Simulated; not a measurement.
# The vacancy V_F in LiF (Fm-3m) at charge +1, part 2 of 2

How does the lattice of LiF (Fm-3m) respond to V_F at charge +1, and which states lie at the filling edge? The model is a cell of 54 host atoms with 1 F taken out.

Plane-wave PAW DFT, PBEsol; relaxation and single points of a defect supercell at fixed charge in a uniform background.

So far: Set-up; Geometry, PBEsol.

### 3. Levels and charges at this geometry

Level of this step: plane-wave PAW DFT, PBEsol; single point of a charged defect supercell on the structure relaxed with PBEsol; PAW set soft_1.

The relaxed structure is kept and the sampling changed to a 2×2×2 shifted mesh. This run also reports how far each state near the gap is spread.

The sampling is now a 2×2×2 shifted mesh.

The input, qp1.point/input.yaml:

```yaml
crystal:
  checkpoint: "../qp1.relax.run"
  host: checkpoint
total_charge: 1
basis:
  ecutwfc: 420
  xc_grid: 2
hamiltonian:
  xc: pbesol
  pseudopotentials: { kind: paw, paw: { folder: soft_1 }, xc_functional: pbe }
kpoints:
  mp_grid: { grid: [2, 2, 2], shift: [0.5, 0.5, 0.5] }
scf:
  occupations: { method: fermi_dirac, width: 0.01 }
  max_iter: 100
output:
  forces: true
  eigenvalues: true
  charged_corrections:
    epsilon: 2.09
    static_epsilon: 9.46
    defect_position: [0.5, 0.5, 0.5]
  eigenstates: { localisation: true }
  populations: true
  band_densities: [{ bands: [v1, v1] }, { bands: [c1, c1] }]
  write_density: true
  write_potential: true
  volumetric_format: npy
  elf: true
checkpoint:
  read: "../qp1.relax.run"
  write: "../qp1.point.run"
  compress: false
  write_wavefunctions: false
  write_every: 100000
```

Started as:

```console
> dft run input.yaml --threads 4 --pin off --max-ram 7536MiB --backend cpu --events-out ev --progress --plain --runs-dir out
```

Numbers of over 12 decimals in the logs are rounded to 6 here.

Output:

```text
[...]
crystal.checkpoint: the structure is that of <dir>, a `relax` run, at its step 5: its result, under pbesol at a charge of 1 e; 53 atoms read, 0 with a starting moment; crystal.structure_sha256 for this input is
[...]
Crystal: 53 atoms, lattice volume = 414.893 Å³
Basis set: ecut = 420 eV, 7991 PW (Γ), exchange–correlation on 120×120×120 points (8 copies of the dense FFT grid, shifted against one another)
Bands: 184, of which v1, the nominal top of the filled ones, is band 131 counted from 1 (130 counted from 0)
Symmetry: 1 space group operations
[...]
k-points: 4 of 8 (time reversal used)
[...]
Stability of the state it starts from, as read at its close in the unpolarized treatment: not read negative (Ritz values of 1 − χ₀K, real part plus size of imaginary part, from 1.0 to 1.2, by its mixing steps under no symmetry)
[...]
iter 1 solved again at ethr=9.17e-7 eV; its pass at ethr=3.10e-3 eV (dr2=2.40e-3 eV) is discarded
[...]
SCF iter   6: F=-26379.806813 eV  HF=-26379.806813 eV  |F-HF|=8.51e-8  |Δ(HF+E_count)|=   4.50e-8  Δρ=2.58e-6  dr2=3.85e-8  ethr=3.82e-11  ⟨swp⟩=5.5  Hψ=3894  notcnv=0
SCF 1 converged in 6 iterations: F = -26379.806813 eV  dr2 = 3.85e-8
[...]
SCF converged after 6 iterations
Free energy (F): -26379.806813 eV
[...]
Internal energy: -26379.806813 eV  (E = F + TS)
E sigma→0 (E₀):  -26379.806813 eV
Fermi energy:    4.881428 eV
[...]
--- Forces (eV/Å), atoms counted from 1 ---
  atom   1  Li    -0.00003942     0.00012059    -0.00055270
  atom   2  F     -0.00064603    -0.00072204     0.00018671
  [... 23 atoms left out ...]
  atom  26  F     -0.00447605    -0.00465974     0.00020502
  [... 1 atom left out ...]
  atom  28  Li     0.00162177     0.00060746     0.00814193
  [... 2 atoms left out ...]
  atom  31  F      0.00043272    -0.00303466     0.00295802
  atom  32  Li     0.00087157     0.00800662     0.00030931
  [... 1 atom left out ...]
  atom  34  Li    -0.00830205    -0.00086914    -0.00183606
  [... 8 atoms left out ...]
  atom  43  F     -0.00166707     0.00018114     0.00199529
  atom  44  Li     0.00887825     0.00160008     0.00138444
  atom  45  F     -0.00023950     0.00315725     0.00363146
  atom  46  Li    -0.00157599    -0.00816743    -0.00045690
  [... 3 atoms left out ...]
  atom  50  Li    -0.00187395    -0.00037501    -0.00843194
  [... 3 atoms left out ...]
  max |Σ_I F_I| component: 3.52e-6 eV/Å
--- Charged-cell corrections in eV (Makov–Payne, q = +1.000 e, ε = 2.090 of the electrons, 9.460 with the ions) ---
[...]
E_corr1          = +1.334042  (monopole, q²α_M/2εL)
  F Makov-Payne    = n/a  (the rows are of the electrons' constant alone; dft place-levels tells what screens the charge)
[...]
--- Band table (eV) ---
[...]
[... further k-points left out ...]
--- Löwdin populations: 53 sites ---
  site symbol       q [e]
     0     Li      2.2154
     1      F      7.7166
  [... 23 atoms left out ...]
    25      F      7.7148
  [... 1 atom left out ...]
    27     Li      2.2066
  [... 2 atoms left out ...]
    30      F      7.7148
    31     Li      2.2066
  [... 1 atom left out ...]
    33     Li      2.2066
  [... 8 atoms left out ...]
    42      F      7.7148
    43     Li      2.2066
    44      F      7.7148
    45     Li      2.2066
  [... 3 atoms left out ...]
    49     Li      2.2066
  [... 3 atoms left out ...]
  spilling = 0.005912 (of n_electrons = 262.000000)
--- Band densities, each state counted as filled ---
  window                                       electrons  max residual (eV)  cut levels
  bands: [v1, v1]                               2.000000            7.7e-10           1
  bands: [c1, c1]                               2.000000             4.3e-4           0
```

It took 28 s on 4 threads of Arm Neoverse V1, shared host; peak memory 1.6 GiB.

The column dr2 measures how far the density is from self-consistency, as an energy; F and HF (Harris–Foulkes) agree once it is small.

Under PBEsol at a 2×2×2 shifted mesh the largest force component on this structure is 0.01 eV/Å.

From eigenstates.tsv, first k-point; energies on the run's zero. The participation number counts the atoms that a state is spread over, of 53; bands count from 0.

```
spin  band  energy (eV)  occupation  participation  largest share on  share
both   125        1.074        2.00           20.9               F35   0.08
both   126        1.074        2.00           20.9                F8   0.08
both   127        1.089        2.00           26.4               F10   0.05
both   128        1.089        2.00           26.5               F22   0.05
both   129        1.188        2.00           24.9               F20   0.07
both   130        1.189        2.00           24.8                F8   0.07
both   131        8.561        0.00           12.6              Li28   0.11
both   132       11.260        0.00           50.0              Li23   0.03
both   133       11.884        0.00           50.4                F2   0.03
both   134       12.224        0.00           51.2              Li11   0.02
both   135       12.260        0.00           46.6               F45   0.03
```

Under PBEsol at the first k-point of a 2×2×2 shifted mesh, the highest filled state is spread over 25 of 53 atoms, and the lowest empty one, 7.37 eV above it, is spread over 13 of 53 atoms.

Löwdin populations of the atoms near the centre, and their excess over far atoms of the same element, which can also hold differences between inequivalent host sites (the log counts sites from 0):

```
atom  distance from the centre (Å)  electrons  excess
Li50                          2.15      2.207  -0.010
Li44                          2.16      2.207  -0.010
Li32                          2.16      2.207  -0.010
Li46                          2.16      2.207  -0.010
Li34                          2.16      2.207  -0.010
Li28                          2.16      2.207  -0.010
 F43                          2.73      7.715  -0.004
 F31                          2.73      7.715  -0.004
```

Smooth density of the highest filled band in the ac plane at fractional y = 0.500, through the centre, with atoms of F within 0.45 Å of it.

Values in units of 1e-2 Å⁻³, 12 rows by 16 columns, each cell a mean:
```
0.0 0.2 0.3 0.1 0.0 0.1 0.4 0.5 0.0 0.0 0.0 0.3 1.0 0.4 0.0 0.0
0.1 0.9 4.9 2.8 0.2 0.1 1.1 6.9 2.8 0.4 0.0 0.3 4.3 8.0 1.0 0.1
0.0 0.2 2.3 3.8 0.7 0.0 0.1 0.5 5.8 2.7 0.2 0.0 0.3 4.2 4.5 0.5
0.0 0.0 0.1 0.2 0.2 0.0 0.0 0.0 0.2 0.4 0.1 0.0 0.0 0.1 0.4 0.2
0.1 0.7 1.0 0.1 0.0 0.0 0.0 0.0 0.0 0.0 0.0 0.3 1.1 0.4 0.0 0.0
0.0 1.1 7.5 2.1 0.1 0.0 0.0 0.0 0.0 0.0 0.0 0.3 4.1 6.1 0.3 0.0
0.0 0.0 1.1 6.3 1.2 0.1 0.0 0.0 0.0 0.0 0.0 0.0 0.2 5.1 3.2 0.2
0.0 0.0 0.0 0.3 0.3 0.0 0.0 0.0 0.0 0.0 0.0 0.0 0.0 0.2 0.4 0.2
0.2 0.8 0.7 0.1 0.0 0.1 0.6 1.0 0.1 0.0 0.0 0.2 0.6 0.4 0.1 0.0
0.1 2.1 9.1 2.4 0.2 0.0 0.9 6.8 4.8 0.7 0.0 0.3 2.8 6.5 1.1 0.1
0.0 0.1 1.8 6.3 1.2 0.1 0.0 0.1 3.7 2.5 0.2 0.0 0.5 2.7 1.5 0.2
0.0 0.0 0.0 0.3 0.3 0.1 0.0 0.0 0.1 0.2 0.1 0.0 0.0 0.1 0.1 0.1
```
Columns run along a (8.4 Å), rows up along c (8.4 Å). Atoms in or near the plane, at fractional coordinates: F at (0.17, 0.17), F at (0.17, 0.50), F at (0.17, 0.83), F at (0.50, 0.17), F at (0.50, 0.83), F at (0.83, 0.17), F at (0.83, 0.50), F at (0.83, 0.83).

Smooth density of the lowest empty band in the ac plane at fractional y = 0.500, through the centre, with atoms of F within 0.45 Å of it.

Ten steps, logarithmic in the rise over the least value, from '_' (0.00 Å⁻³) to '@' (0.15 Å⁻³), each cell a mean:
```
::::::..__________..::::::::..____________..::
::------__________..------::..______________..
..::==**::__________::**==::..______....______
__..::++##**__......++%%++....______..::..____
______==%%%%::::--::==@@%%--__________....____
______..==++..==++++----++--__________________
__________..--++####**++--..__________________
________..--++##%%%%%%####++--::______________
....____..==**##%%@@@@@@%%##**--______........
::::..::--::**##%%@@@@@@@@%%##++..----..::::::
::--==++%%++==##%%@@@@@@@@@@%%##--++%%++==--::
::::==**%%%%::**%%@@@@@@@@@@@@##++--@@##**--::
::::::----**::==##%%@@@@@@@@@@%%**--==++::::::
........__..__::++##%%@@@@@@@@%%##++::..__....
........______..--++##%%%%%%%%%%**++--________
________________..::==**########++--::..______
____________________::::==++**++--..::________
______..__________..**%%++::==--..++%%**______
______::::__________--%%%%--....__==%%##::____
______..::..____....--**++::______..==++++--..
..______________....::====..__________::==--::
::..____________....::::--::..________..::--::
::::..__________....::::::::..__________..::::
```
Columns run along a (8.4 Å), rows up along c (8.4 Å). Atoms in or near the plane, at fractional coordinates: F at (0.17, 0.17), F at (0.17, 0.50), F at (0.17, 0.83), F at (0.50, 0.17), F at (0.50, 0.83), F at (0.83, 0.17), F at (0.83, 0.50), F at (0.83, 0.83).

ELF in the ac plane at fractional y = 0.500, through the centre, with atoms of F within 0.45 Å of it. It is the smooth field of the valence electrons, not physical close to the nuclei.

Ten even steps from '_' (0.00) to '@' (0.80), each cell a mean:
```
..==++==::______::++++--..______--****--______
::##@@@@%%==____==%%@@@@**::__..**@@@@@@++..__
::##@@@@@@%%--__==@@@@@@@@**....**@@@@@@@@++__
__**@@%%##@@##..::%%@@**%%@@==__==@@%%**@@%%--
__::%%@@%%@@@@==..++@@%%%%@@##....##@@%%@@@@++
..__--%%@@@@@@++....**@@@@@@##::__::##@@@@@@**
______::++####++..__::**####==..____..==****--
__..::..__..--::..____..--::..__..::..__....__
..++####==..__________________..++####==..____
::##@@@@@@**::________________--##@@@@@@**::__
..##@@%%%%@@##::______________--%%@@%%%%@@**..
__==@@%%**@@@@++..____________..**@@%%**@@@@--
__..**@@@@@@@@**..______________::**@@@@@@@@++
____..++%%@@%%==__________________..++%%@@%%==
______..::====..__......______......__::====..
__--==--..______..==**++::____::++++==..______
::##@@%%**::____==%%@@@@##::__--##@@@@##--____
--%%@@@@@@##::__==@@@@@@@@**....##@@@@@@%%==__
..##@@####@@**..::%%@@**%%@@==__++@@%%##@@%%..
__==@@@@##@@%%--..++@@%%%%@@##..::%%@@%%@@@@==
__..++@@@@@@@@==__..**@@@@@@##::__--%%@@@@@@++
____..==##%%##--____..==####++..____::**####--
________..::::__________..::..____..____..::..
```
Columns run along a (8.4 Å), rows up along c (8.4 Å). Atoms in or near the plane, at fractional coordinates: F at (0.17, 0.17), F at (0.17, 0.50), F at (0.17, 0.83), F at (0.50, 0.17), F at (0.50, 0.83), F at (0.83, 0.17), F at (0.83, 0.50), F at (0.83, 0.83).

From the caveats of place-levels on the PBEsol run of this state at a 2×2×2 shifted mesh, each cut to its opening words:

- charge +1: its alignment with the host at atomic sites is doubtful: the cell is too small to show whether the defect's potential has decayed: take a larger one

### 4. What came out

| Property | Result |
| --- | --- |
| charge | +1 |
| total moment | none, the run has no spin polarisation |
| energy gained in the first finished relaxation of this state as set up | 1.37 eV, from the randomly displaced start |
| largest displacement from the ideal sites | 0.19 Å |
| atoms nearest to the centre | Li 2.15, Li 2.16, Li 2.16, Li 2.16, Li 2.16, Li 2.16 Å |
| correction by place-levels, image charge and alignment (PBEsol) | 0.11 eV |
| highest filled state at the first k-point | spread over 25 of 53 atoms |
| lowest empty state at the first k-point | 7.37 eV above it, spread over 13 of 53 atoms |

**Reading.** At charge +1 the cell relaxes by 1.37 eV from its start (a figure that depends in part on that start) in its first finished relaxation; after the last one (PBEsol) atoms stand up to 0.19 Å from the ideal sites; at the first k-point the highest filled state is spread over 25 of 53 atoms and the lowest empty one lies 7.37 eV above it. place-levels (PBEsol) holds charge +1 at 0 μB, and puts (+1/0) at 6.07 eV above the valence top, with a gap of 9.48 eV. The energy fell by 1.369 eV from the randomly displaced start; against the sites as typed, Li44 ends farthest off, by 0.19 Å, once the mean shift is taken out. Against a neutral run at the same places, place-levels reads the difference in charge as narrow (0.65 Å where it is widest against the cell, wide from 1.18 Å); the carrier so read can be that of either run. What this leaves open: the images are only 8.4 Å apart; PBEsol makes the gap too small and tends to spread out bound carriers.

[Logs are printed without paths, hosts, clocks, repeated set-up lines and the standing remarks that a program may print on its own settings, such as how far it seeks lower states.]

[Hosts, paths, dates, database ids (printed as entryN), source tags and the programs' standing remarks are cut or masked in the printed files.]

[A defect's name tells the site on which it was built; relaxed atoms can leave that site.]

[For some hosts the program warned that the k-mesh of the response run may be too coarse for force constants and the static dielectric constant; such warnings are not shown here.]
